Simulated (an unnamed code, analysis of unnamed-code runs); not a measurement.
# Charge state −1 of Zn_B in BP (F-43m)

Aim: the structure, spin and electronic states of Zn_B in BP (F-43m) with charge −1. The model is a cell of 64 host atoms with 1 B taken out and 1 Zn put in.

Calculated with the unnamed code; plane-wave PAW DFT, LDA; relaxation and single points of a defect supercell at fixed charge in a uniform background.

## Step 1: The starting structure

The cell holds 64 atoms: 31 B, 32 P and 1 Zn. Cell: a = 8.981 Å, b = 8.981 Å, c = 8.981 Å, α = 90.0°, β = 90.0°, γ = 90.0°. It derives from BP (space group F-43m). Nearest the centre at fractional (0.500, 0.500, 0.500): Zn57 at 0.00 Å, P8 at 1.94 Å, P53 at 1.94 Å, P31 at 1.94 Å, P46 at 1.94 Å, B27 at 3.18 Å, B19 at 3.18 Å, B12 at 3.18 Å. The cell carries charge −1.

The host's dielectric constants go in as inputs: 9.30 for the electrons alone, 9.45 with the ions, computed on the host (DFPT, PBEsol, on the LDA cell), and a cell off the functional's own equilibrium shifts the ionic part.

The cell's shortest repeat is 9.0 Å.

The total moment is held at 2 μB.

## Step 2: Relaxing the atoms, LDA

Each atom starts 0.05 Å or so off its site in a random direction: a symmetric start keeps its symmetry, and would miss off-centre moves and Jahn–Teller distortions. Forces are taken at the zone centre alone. The cell holds 1 electron more than the neutral one, with a uniform background that keeps it neutral on the whole. The moment is locked at 2 μB to get this spin state; other moments, where tried, are runs of their own.

qm1_M2.relax_smeared/input.yaml reads:

```yaml
crystal:
  lattice:
    - [8.98063008, 0.0, 0.0]
    - [0.0, 0.0, -8.98063008]
    - [0.0, 8.98063008, 0.0]
  atoms:
    - { symbol: B, position: [0.0, 0.0, 0.0] }
    - { symbol: B, position: [0.0, 0.25, 0.25] }
    - { symbol: B, position: [0.25, 0.0, 0.25] }
    - { symbol: B, position: [0.25, 0.25, 0.0] }
    - { symbol: P, position: [0.125, 0.125, 0.375] }
    - { symbol: P, position: [0.125, 0.375, 0.125] }
    - { symbol: P, position: [0.375, 0.125, 0.125] }
    - { symbol: P, position: [0.375, 0.375, 0.375] }
    - { symbol: B, position: [0.0, 0.0, 0.5] }
    - { symbol: B, position: [0.0, 0.25, 0.75] }
    - { symbol: B, position: [0.25, 0.0, 0.75] }
    - { symbol: B, position: [0.25, 0.25, 0.5] }
    - { symbol: P, position: [0.125, 0.125, 0.875] }
    - { symbol: P, position: [0.125, 0.375, 0.625] }
    - { symbol: P, position: [0.375, 0.125, 0.625] }
    - { symbol: P, position: [0.375, 0.375, 0.875] }
    - { symbol: B, position: [0.0, 0.5, 0.0] }
    - { symbol: B, position: [0.0, 0.75, 0.25] }
    - { symbol: B, position: [0.25, 0.5, 0.25] }
    - { symbol: B, position: [0.25, 0.75, 0.0] }
    - { symbol: P, position: [0.125, 0.625, 0.375] }
    - { symbol: P, position: [0.125, 0.875, 0.125] }
    - { symbol: P, position: [0.375, 0.625, 0.125] }
    - { symbol: P, position: [0.375, 0.875, 0.375] }
    - { symbol: B, position: [0.0, 0.5, 0.5] }
    - { symbol: B, position: [0.0, 0.75, 0.75] }
    - { symbol: B, position: [0.25, 0.5, 0.75] }
    - { symbol: B, position: [0.25, 0.75, 0.5] }
    - { symbol: P, position: [0.125, 0.625, 0.875] }
    - { symbol: P, position: [0.125, 0.875, 0.625] }
    - { symbol: P, position: [0.375, 0.625, 0.625] }
    - { symbol: P, position: [0.375, 0.875, 0.875] }
    - { symbol: B, position: [0.5, 0.0, 0.0] }
    - { symbol: B, position: [0.5, 0.25, 0.25] }
    - { symbol: B, position: [0.75, 0.0, 0.25] }
    - { symbol: B, position: [0.75, 0.25, 0.0] }
    - { symbol: P, position: [0.625, 0.125, 0.375] }
    - { symbol: P, position: [0.625, 0.375, 0.125] }
    - { symbol: P, position: [0.875, 0.125, 0.125] }
    - { symbol: P, position: [0.875, 0.375, 0.375] }
    - { symbol: B, position: [0.5, 0.0, 0.5] }
    - { symbol: B, position: [0.5, 0.25, 0.75] }
    - { symbol: B, position: [0.75, 0.0, 0.75] }
    - { symbol: B, position: [0.75, 0.25, 0.5] }
    - { symbol: P, position: [0.625, 0.125, 0.875] }
    - { symbol: P, position: [0.625, 0.375, 0.625] }
    - { symbol: P, position: [0.875, 0.125, 0.625] }
    - { symbol: P, position: [0.875, 0.375, 0.875] }
    - { symbol: B, position: [0.5, 0.5, 0.0] }
    - { symbol: B, position: [0.5, 0.75, 0.25] }
    - { symbol: B, position: [0.75, 0.5, 0.25] }
    - { symbol: B, position: [0.75, 0.75, 0.0] }
    - { symbol: P, position: [0.625, 0.625, 0.375] }
    - { symbol: P, position: [0.625, 0.875, 0.125] }
    - { symbol: P, position: [0.875, 0.625, 0.125] }
    - { symbol: P, position: [0.875, 0.875, 0.375] }
    - { symbol: Zn, position: [0.5, 0.5, 0.5] }
    - { symbol: B, position: [0.5, 0.75, 0.75] }
    - { symbol: B, position: [0.75, 0.5, 0.75] }
    - { symbol: B, position: [0.75, 0.75, 0.5] }
    - { symbol: P, position: [0.625, 0.625, 0.875] }
    - { symbol: P, position: [0.625, 0.875, 0.625] }
    - { symbol: P, position: [0.875, 0.625, 0.625] }
    - { symbol: P, position: [0.875, 0.875, 0.875] }
  host:
    repeats: [2, 2, 2]
    atoms:
      - { symbol: B, position: [0.0, 0.0, 0.0] }
      - { symbol: B, position: [0.0, 0.5, 0.5] }
      # ... 6 more atoms of the perfect host
total_charge: -1
basis:
  ecutwfc: 420
  xc_grid: 2
hamiltonian:
  xc: lda
kpoints:
  mp_grid: { grid: [1, 1, 1] }
magnetization:
  spin_polarized: true
  initial_magnetization: 2
  spin_locking: { lock_magnetization: hard }
scf:
  occupations: { method: fermi_dirac, width: 0.01 }
  max_iter: 80
output:
  forces: true
  charged_corrections:
    epsilon: 9.3
    static_epsilon: 9.45
    defect_position: [0.5, 0.5, 0.5]
relax:
  f_tol: 0.01
  max_steps: 80
  random_displacement: { amplitude: 0.05, seed: 7584 }
checkpoint:
  write: "../qm1_M2.relax_smeared.run"
  compress: false
  write_wavefunctions: true
  write_every: 100000
```

The run is started by

```bash
$ dft run input.yaml --threads 4 --pin off --max-ram 8478MiB --backend cpu --events-out ev --progress --plain --runs-dir out
```

Numbers of over 12 decimals in the logs are rounded to 6 here.

Log:

```text
[... repeated set-up lines and file paths are left out, and long positions are rounded to six places ...]
Engine: dft, x86_64-unknown-linux-gnu
Pseudopotentials: kind: paw
Pseudopotential: B, paw, valence charge 3, recommended cutoff 420 eV (normal), B.paw
Pseudopotential: P, paw, valence charge 5, recommended cutoff 420 eV (normal), P.paw
Pseudopotential: Zn, paw, valence charge 12, recommended cutoff 420 eV (normal), Zn.paw
Functional definition: SPW92
  exchange = slater_x
  correlation = pw_c
Crystal: 64 atoms, lattice volume = 724.303 Å³
Basis set: ecut = 420 eV, 14147 PW (Γ), exchange–correlation on 128×128×128 points (8 copies of the dense FFT grid, shifted against one another)
Bands: 198, of which v1, the nominal top of the filled ones, is band 133 counted from 1 (132 counted from 0)
Symmetry: 1 space group operations
k-points: 1
Non-local potential: B, projectors of the file, l = 0: 2, l = 1: 2, l = 2: 1
Non-local potential: P, projectors of the file, l = 0: 2, l = 1: 2, l = 2: 2
Non-local potential: Zn, projectors of the file, l = 0: 2, l = 1: 2, l = 2: 3, l = 3: 1
PAW form: soft (Blöchl's): semilocal exchange-correlation on the pseudo side does not see the compensation charge
PAW frozen core: B, regenerated for the run's functional, and the local potential with it (the file was generated under x = pbe(κ = 0.804, μ = 0.219515), c = pbe(β = 0.066725))
PAW frozen core: P, regenerated for the run's functional, and the local potential with it (the file was generated under x = pbe(κ = 0.804, μ = 0.219515), c = pbe(β = 0.066725))
PAW frozen core: Zn, regenerated for the run's functional, and the local potential with it (the file was generated under x = pbe(κ = 0.804, μ = 0.219515), c = pbe(β = 0.066725))
PAW one-centre angular grid: B, 110 points (default); XC on 64 Gauss nodes
PAW one-centre angular grid: P, 110 points (default); XC on 64 Gauss nodes
PAW one-centre angular grid: Zn, 590 points (default); XC on 64 Gauss nodes
Initial density: superposition of atomic densities (chi_scale 0.1, normalization cell, long waves kept (reshape's long-wave potential 0.17 eV rms))
Starting moments: Σ|m| = 2 μB on 64 of 64 sites
Initial wavefunctions: pseudopotential atomic-orbital guess
Functional: x = slater, c = lda
SCF iter   1: F=—  HF=-31151.404991 eV  |F-HF|=—  |Δ(HF+E_count)|=         —  Δρ=4.89e-2 (↑4.89e-2 ↓4.84e-2)  dr2=7.47e1  dr2_m=1.33e-2  M=2.000 μB ∫|m|=2.000 μB  β_m=0.30  ethr=3.10e-3  ⟨swp⟩=7.0  Hψ=1966  notcnv=0  defer=42
preconditioner: auto → Resta (q_TF=auto, 2.309 Å⁻¹)  ε∞=5.0  [insulator: Δε(μ)=0.047 eV  Ē_g=11.216 eV  σ=0.010 eV  W_gap=0.83  n_scr=146 (ndim 8)  ℏωp=22.5 eV  f_vac=0.000  D(μ)=17.74/eV (n_scr^D=122)  ε∞_Penn≈5.0]
spin=Collinear: Resta preconditioning applied to the charge; magnetization (m = ρ↑ − ρ↓) channel mixes plain (no charge-response kernel on spin).
SCF iter   2: F=—  HF=-31135.791329 eV  |F-HF|=—  |Δ(HF+E_count)|=    1.56e1  Δρ=3.21e-2 (↑3.21e-2 ↓3.18e-2)  dr2=3.10e1  dr2_m=6.94e-3  M=2.000 μB ∫|m|=2.002 μB  β_m=0.56  ethr=3.10e-3  ⟨swp⟩=2.0  Hψ=725  notcnv=0  defer=111
SCF iter   3: F=—  HF=-31124.647860 eV  |F-HF|=—  |Δ(HF+E_count)|=    1.11e1  Δρ=8.22e-3 (↑8.07e-3 ↓8.22e-3)  dr2=1.57e0  dr2_m=1.29e-3  M=2.000 μB ∫|m|=2.008 μB  β_m=0.60  ethr=3.10e-3  ⟨swp⟩=3.0  Hψ=585  notcnv=0  defer=111
SCF iter   4: F=—  HF=-31124.355087 eV  |F-HF|=—  |Δ(HF+E_count)|=   2.93e-1  Δρ=5.46e-3 (↑5.27e-3 ↓5.46e-3)  dr2=6.06e-1  dr2_m=2.60e-4  M=2.000 μB ∫|m|=2.012 μB  β_m=0.51  ethr=5.90e-4  ⟨swp⟩=3.0  Hψ=727  notcnv=0  defer=111
SCF iter   5: F=—  HF=-31124.117057 eV  |F-HF|=—  |Δ(HF+E_count)|=   2.38e-1  Δρ=1.08e-3 (↑1.06e-3 ↓1.08e-3)  dr2=2.06e-2  dr2_m=3.53e-5  M=2.000 μB ∫|m|=2.014 μB  β_m=0.75  ethr=2.28e-4  ⟨swp⟩=2.0  Hψ=524  notcnv=0  defer=111
SCF iter   6: F=—  HF=-31124.117770 eV  |F-HF|=—  |Δ(HF+E_count)|=   7.14e-4  Δρ=2.49e-4 (↑2.49e-4 ↓2.48e-4)  dr2=1.74e-3  dr2_m=8.46e-6  M=2.000 μB ∫|m|=2.015 μB  β_m=0.75  ethr=7.76e-6  ⟨swp⟩=2.5  Hψ=501  notcnv=0  defer=111
SCF iter   7: F=—  HF=-31124.118721 eV  |F-HF|=—  |Δ(HF+E_count)|=   9.51e-4  Δρ=1.53e-4 (↑1.45e-4 ↓1.53e-4)  dr2=4.31e-4  dr2_m=5.12e-7  M=2.000 μB ∫|m|=2.015 μB  β_m=0.88  ethr=6.53e-7  ⟨swp⟩=2.0  Hψ=589  notcnv=0  defer=111
SCF iter   8: F=—  HF=-31124.118669 eV  |F-HF|=—  |Δ(HF+E_count)|=   5.22e-5  Δρ=3.04e-5 (↑3.04e-5 ↓2.72e-5)  dr2=4.61e-5  dr2_m=3.27e-7  M=2.000 μB ∫|m|=2.015 μB  β_m=0.85  ethr=1.62e-7  ⟨swp⟩=2.0  Hψ=505  notcnv=0  defer=111
SCF iter   9: F=-31124.118662 eV  HF=-31124.118662 eV  |F-HF|=6.88e-8  |Δ(HF+E_count)|=   7.05e-6  Δρ=6.75e-6 (↑6.31e-6 ↓6.75e-6)  dr2=7.90e-7  dr2_m=3.56e-9  M=2.000 μB ∫|m|=2.015 μB  ethr=9.40e-10  ⟨swp⟩=3.0  Hψ=1387  notcnv=0
SCF 1 converged in 9 iterations: F = -31124.118662 eV  dr2 = 7.90e-7
  greatest PAW one-centre occupation: 0.978 electrons in one spin orbital (limit 2), on the Zn atom at site 56 (counted from 0), in its partial waves of l = 2
relax step   1: F+E_penalty+E_count = -31124.11866165 eV  Δ(F+E_penalty+E_count) = +0.000e0 eV  max|allowed force component| = 4.825e0 eV/Å  Δτ_max = 0.0000 Å  (9 SCF iters, dr2 threshold 2.50e-6 eV, accepted)
[... the SCF cycles and remarks between the steps are left out from here to the last step ...]
relax step   2: F+E_penalty+E_count = -31127.63236678 eV  Δ(F+E_penalty+E_count) = -3.514e0 eV  max|allowed force component| = 1.262e0 eV/Å  Δτ_max = 0.1958 Å  (6 SCF iters, dr2 threshold 1.00e-4 eV, accepted)
relax step   3: F+E_penalty+E_count = -31128.19129896 eV  Δ(F+E_penalty+E_count) = -5.589e-1 eV  max|allowed force component| = 2.987e-1 eV/Å  Δτ_max = 0.0810 Å  (6 SCF iters, dr2 threshold 9.95e-5 eV, accepted)
relax step   4: F+E_penalty+E_count = -31128.21126116 eV  Δ(F+E_penalty+E_count) = -1.996e-2 eV  max|allowed force component| = 1.228e-1 eV/Å  Δτ_max = 0.0103 Å  (5 SCF iters, dr2 threshold 5.58e-6 eV, accepted)
relax step   5: F+E_penalty+E_count = -31128.21389797 eV  Δ(F+E_penalty+E_count) = -2.637e-3 eV  max|allowed force component| = 6.964e-2 eV/Å  Δτ_max = 0.0081 Å  (6 SCF iters, dr2 threshold 9.42e-7 eV, accepted)
relax step   6: F+E_penalty+E_count = -31128.21464402 eV  Δ(F+E_penalty+E_count) = -7.460e-4 eV  max|allowed force component| = 3.358e-2 eV/Å  Δτ_max = 0.0056 Å  (6 SCF iters, dr2 threshold 8.19e-7 eV, accepted)
relax step   7: F+E_penalty+E_count = -31128.21485173 eV  Δ(F+E_penalty+E_count) = -2.077e-4 eV  max|allowed force component| = 1.399e-2 eV/Å  Δτ_max = 0.0029 Å  (6 SCF iters, dr2 threshold 2.62e-7 eV, accepted)
SCF iter   1: F=—  HF=-31128.214222 eV  |F-HF|=—  |Δ(HF+E_count)|=         —  Δρ=3.10e-5 (↑2.01e-5 ↓3.10e-5)  dr2=1.80e-5  dr2_m=7.26e-7  M=2.000 μB ∫|m|=2.022 μB  β_m=0.30  ethr=1.28e-7  ⟨swp⟩=5.0  Hψ=928  notcnv=0  defer=112
SCF iter   2: F=—  HF=-31128.214873 eV  |F-HF|=—  |Δ(HF+E_count)|=   6.51e-4  Δρ=2.04e-5 (↑1.39e-5 ↓2.04e-5)  dr2=6.54e-6  dr2_m=3.03e-7  M=2.000 μB ∫|m|=2.022 μB  β_m=0.55  ethr=6.77e-9  ⟨swp⟩=2.0  Hψ=464  notcnv=0  defer=112
SCF iter   3: F=—  HF=-31128.214871 eV  |F-HF|=—  |Δ(HF+E_count)|=   1.55e-6  Δρ=3.61e-6 (↑3.04e-6 ↓3.61e-6)  dr2=1.88e-7  dr2_m=7.47e-9  M=2.000 μB ∫|m|=2.022 μB  β_m=0.67  ethr=2.46e-9  ⟨swp⟩=2.0  Hψ=448  notcnv=0  defer=112
SCF iter   4: F=-31128.214871 eV  HF=-31128.214871 eV  |F-HF|=6.85e-8  |Δ(HF+E_count)|=   2.54e-8  Δρ=1.55e-6 (↑1.45e-6 ↓1.55e-6)  dr2=4.16e-8  dr2_m=2.14e-10  M=2.000 μB ∫|m|=2.022 μB  ethr=3.76e-11  ⟨swp⟩=4.0  Hψ=1122  notcnv=0
SCF 8 converged in 4 iterations: F = -31128.214871 eV  dr2 = 4.16e-8
relax step   8: F+E_penalty+E_count = -31128.21487104 eV  Δ(F+E_penalty+E_count) = -1.931e-5 eV  max|allowed force component| = 3.772e-3 eV/Å  Δτ_max = 0.0008 Å  (4 SCF iters, accepted)
NSCF: frozen V_eff on 1 k-points
the band table was solved once a step of the walk had ended and its energy, with any forces and stress, was formed, with the checks that follow a solve (2205 applications of the Hamiltonian). They found nothing against the state; [...]
SCF converged after 4 iterations
Magnetization: 2.0000 μB (134.0000 up, 132.0000 down)
Absolute magnetization: 2.0238 μB (∫|ρ↑−ρ↓|, with the PAW one-centre terms)
Spin contamination: 0.0005 ħ² per cell (⟨S²⟩ above its minimum at these occupations)
Per-site moments (μB) at R_I (Å): [(0.029077, 0.805323), (0.00735605, 0.798168), (0.00735658, 0.798165), [... 61 left out ...]
Free energy (F): -31128.214871 eV
Harris-Foulkes:  -31128.214871 eV  (|F-HF|=6.85e-8)
Internal energy: -31128.213069 eV  (E = F + TS)
E sigma→0 (E₀):  -31128.213970 eV
Entropy (-TS):   -0.001803 eV (-0.028 meV/atom)
Fermi energy:    10.445752 (↑ 10.850325, ↓ 10.013541) eV
--- Per-component energies (eV) ---
  E_band       = 824.583754
  E_kinetic    = 4100.600197
  E_local      = -4307.407991  (includes V_loc(G=0)·N_el)
  E_nonlocal   = 2109.228695
  E_hartree    = 1479.106446
  E_xc         = -3165.188621
  E_vxc        = -3284.848005  (∫ρ·V_xc dr)
  E_paw        = -21286.291706  (= ΣΔE_a)
  E_vpaw       = -751.190157  (= ΣTr[D̂ρ^β])
  E_aug_tail   = -0.000394  (compensation charges beyond the density's cutoff)
  E_ewald      = -10064.992946
  E_core_change = 6.733252  (= ΣΔE_core)
  E_smearing   = -0.001803  (= −TS)
  E_closure    = 0.000000  (closes the sum)
  E_deformation_potential = -16.902880  (in the stress; not in F)
  Σ components = -31128.214871   (vs F -31128.214871, Δ=0.00e0)
--- Forces (eV/Å), atoms counted from 1 ---
  atom   1  B     -0.00014110     0.00004474     0.00024440
  atom   2  B     -0.00034461    -0.00014152     0.00044676
  [... 5 atoms left out ...]
  atom   8  P     -0.00081045     0.00090647     0.00071415
  [... 3 atoms left out ...]
  atom  12  B     -0.00032976    -0.00073628     0.00047592
  [... 6 atoms left out ...]
  atom  19  B     -0.00069402    -0.00051059     0.00030271
  [... 7 atoms left out ...]
  atom  27  B      0.00000107    -0.00044941     0.00033259
  [... 3 atoms left out ...]
  atom  31  P      0.00008110     0.00079643     0.00035518
  [... 10 atoms left out ...]
  atom  42  B     -0.00081991    -0.00065224    -0.00040266
  [... 1 atom left out ...]
  atom  44  B     -0.00014944    -0.00009566     0.00014259
  [... 1 atom left out ...]
  atom  46  P      0.00034032     0.00026893     0.00056065
  [... 6 atoms left out ...]
  atom  53  P     -0.00056207     0.00260830     0.00124325
  [... 3 atoms left out ...]
  atom  57  Zn     0.00268615    -0.00221545    -0.00377222
  [... 7 atoms left out ...]
  max |Σ_I F_I| component: 9.21e-6 eV/Å
--- Charged-cell corrections in eV (Makov–Payne, q = -1.000 e, ε = 9.450) ---
  F (periodic)     = -31128.214871  (uncorrected; the corrections below are reported, never added to it)
  E_corr1          = +0.240707  (monopole, q²α_M/2εL)
  F Makov-Payne    = -31127.974164  (F + E_corr1; no measured alignment; for a localised charge, not one spread in a band: unchecked)
  no potential alignment in this run, which stands beside a crystal: run the host's input off dft write-host-input, and read the two finished runs by dft place-levels (neither reads a slab, a wire or a sheet, whose cell leaves a vacuum)
--- Band table (eV) ---
  k-point 0 ↑: bands = ["-6.0961", "-4.6444", "-4.6168", "-4.6168", [... 190 left out ...] "16.2406", "16.2408", "16.2980", "16.3126"]
  k-point 0 ↓: bands = ["-6.0596", "-4.5954", "-4.5856", "-4.5855", [... 190 left out ...] "16.2864", "16.2866", "16.3291", "16.3411"]
--- Relaxed structure (8 steps of the walk, 8 accepted, 0 SCFs on fresh bases) ---
  F+E_penalty+E_count = -31128.21487104 eV   max|allowed force component| = 3.772e-3 eV/Å
  atoms:
    - { symbol: B, position: [0.000349, 0.000264, -8.390044932302843e-5] }
    - { symbol: B, position: [-3.649122734111809e-5, 0.250202, 0.249633] }
    [... 5 atoms left out ...]
    - { symbol: P, position: [0.362193, 0.362098, 0.359068] }
    [... 3 atoms left out ...]
    - { symbol: B, position: [0.246483, 0.246398, 0.499527] }
    [... 6 atoms left out ...]
    - { symbol: B, position: [0.245597, 0.498965, 0.245492] }
    [... 7 atoms left out ...]
    - { symbol: B, position: [0.246473, 0.500664, 0.753801] }
    [... 3 atoms left out ...]
    - { symbol: P, position: [0.362190, 0.641085, 0.638070] }
    [... 10 atoms left out ...]
    - { symbol: B, position: [0.500754, 0.246378, 0.753809] }
    [... 1 atom left out ...]
    - { symbol: B, position: [0.754775, 0.245507, 0.501224] }
    [... 1 atom left out ...]
    - { symbol: P, position: [0.641171, 0.362100, 0.638086] }
    [... 6 atoms left out ...]
    - { symbol: P, position: [0.640402, 0.640325, 0.359841] }
    [... 3 atoms left out ...]
    - { symbol: Zn, position: [0.498913, 0.498807, 0.501350] }
    [... 7 atoms left out ...]
```

Run time: 20 s. Hardware: 4 threads of Intel Xeon 6975P-C (Granite Rapids), shared host; peak memory 1.2 GiB; 75 s of CPU time.

The steps of the relaxation:

| step | energy less that of the first step (eV) | largest force component (eV/Å) |
| --- | --- | --- |
| 1 | 0.0000 | 4.8253 |
| 2 | -3.5137 | 1.2617 |
| 3 | -4.0726 | 0.2987 |
| 4 | -4.0926 | 0.1228 |
| 5 | -4.0952 | 0.0696 |
| 6 | -4.0960 | 0.0336 |
| 7 | -4.0962 | 0.0140 |
| 8 | -4.0962 | 0.0038 |

The atoms that moved most (Å, from the sites as typed, ahead of the random displacement, the mean shift of all atoms taken out):

| atom | dx | dy | dz | length |
| --- | --- | --- | --- | --- |
| P53 | 0.134 | -0.134 | -0.134 | 0.232 |
| P8 | -0.119 | -0.141 | 0.119 | 0.220 |
| P46 | 0.141 | 0.120 | 0.119 | 0.220 |
| P31 | -0.119 | 0.119 | -0.141 | 0.220 |
| B34 | -0.013 | -0.039 | 0.044 | 0.060 |
| B59 | 0.039 | 0.044 | 0.013 | 0.060 |
| B44 | 0.038 | 0.013 | 0.044 | 0.060 |
| B28 | -0.044 | 0.013 | -0.039 | 0.060 |

The largest force component ends at 0.0038 eV/Å, within the tolerance of 0.01 eV/Å. The energy fell by 4.10 eV, counted from the randomly displaced start.

Neighbours of Zn57 at the end:

| atom | distance (Å) |
| --- | --- |
| P46 | 2.156 |
| P8 | 2.156 |
| P31 | 2.156 |
| P53 | 2.201 |
| B12 | 3.206 |
| B42 | 3.206 |
| B27 | 3.206 |
| B51 | 3.230 |
| B60 | 3.230 |
| B50 | 3.230 |
| B44 | 3.233 |
| B19 | 3.233 |
| B34 | 3.233 |
| B59 | 3.234 |
| B28 | 3.234 |
| B58 | 3.234 |

(Part 1 of 2 ends here.)

[Logs are printed without paths, hosts, clocks, repeated set-up lines and the standing remarks that a program may print on its own settings, such as how far it seeks lower states.]

[Hosts, paths, dates, database ids (printed as entryN), source tags and the programs' standing remarks are cut or masked in the printed files.]

[A defect's name tells the site on which it was built; relaxed atoms can leave that site.]

[For some hosts the program warned that the k-mesh of the response run may be too coarse for force constants and the static dielectric constant; such warnings are not shown here.]
